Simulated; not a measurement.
# Yb (P6_3/mmc, 2 atoms in the cell): heat capacity C_V against temperature, fitted and tested on a withheld row

This is not the structure that Yb takes at ambient pressure and room temperature (fcc); it is a model or a phase of other conditions.

System: Yb (P6_3/mmc, 2 atoms in the cell), 2 Yb in the cell. Cell as run: a = 3.539, b = 3.539, c = 5.833 Å, angles 90.0, 90.0, 120.0°, 2 atoms. From the study “Lattice dynamics of Yb (P6_3/mmc, 2 atoms in the cell)”.

Method: DFT PBEsol, scalar-relativistic, plane waves, PAW. Settings shared by all rows: cutoff 420 eV, 15×15×8 k-mesh, 3×3×2 q-mesh, Methfessel-Paxton occupations, smearing width 0.2 eV. The program's warnings: eigensolver not converged. The phonon runs are without spin polarisation, although Yb often carries a moment. The 4f shell is treated without a U, so valence and screening may be off. Spin-orbit coupling is left out, which can matter for the heavy elements here. A phonon run warned that its eigensolver left some bands unconverged in a pass. These are harmonic frequencies at zero temperature: anharmonic shifts, linewidths and thermal expansion are left out.

Harmonic thermodynamic functions per atom, from the density of states. Interpolated from a 3×3×2 q mesh.

Computed values, one withheld:

```tsv
temperature (K)	heat capacity C_V (J/mol-atom/K)
0	0.00
50	18.48
100	23.04
200	?
300	24.72
400	24.82
500	24.86
600	24.88
700	24.90
800	24.91
900	24.92
1000	24.92
```

Fit the rows given and predict the heat capacity C_V at temperature = 200 K.

**Law.** At high temperature the harmonic heat capacity approaches 3R as C_V = 3R (1 − Θ²/20T² + b/T⁴), a parabola in 1/T², with Θ the second-moment Debye temperature. Only rows above 0.85 × 3R are used. In symbols, C_V = c0 + c1 w + c2 w², w = 10⁴/T², with heat capacity C_V in J/mol-atom/K.

**Fit.** Least squares on 9 rows gives c0 = 24.9406, c1 = -1.9898 and c2 = 0.089254.

```tsv
temperature (K)	w	computed	fit	computed − fit
100	1	23.04	23.040	0.000
300	0.11111	24.72	24.721	-0.001
400	0.0625	24.82	24.817	0.003
500	0.04	24.86	24.861	-0.001
600	0.027778	24.88	24.885	-0.005
700	0.020408	24.90	24.900	0.000
800	0.015625	24.91	24.910	0.000
900	0.012346	24.92	24.916	0.004
1000	0.01	24.92	24.921	-0.001
```

The intercept, 24.94, stands against 3R = 24.94 J/(mol K). From the linear term, Θ = √(−20 × 10⁴ c1 / c0) = 126 K.

**Prediction.** At temperature = 200 K, w = 0.25, so the law predicts 24.449 J/mol-atom/K. The computed value is 24.44 J/mol-atom/K, 0.009 below the prediction (under 0.1 % of it). The row lies between fitted rows, so this is an interpolation. The miss is 3.4 times the rms residual of the fit, 0.003.

Run time: 5.6 min on 4 threads of Arm Neoverse V1, shared host (DFPT phonons, PBEsol, Yb, 2 atoms, k-mesh 15×15×8, cutoff 420 eV, q-mesh 3×3×2).

[Logs are printed without paths, hosts, clocks, repeated set-up lines and the standing remarks that a program may print on its own settings, such as how far it seeks lower states.]

[Hosts, paths, dates, database ids (printed as entryN), source tags and the programs' standing remarks are cut or masked in the printed files.]
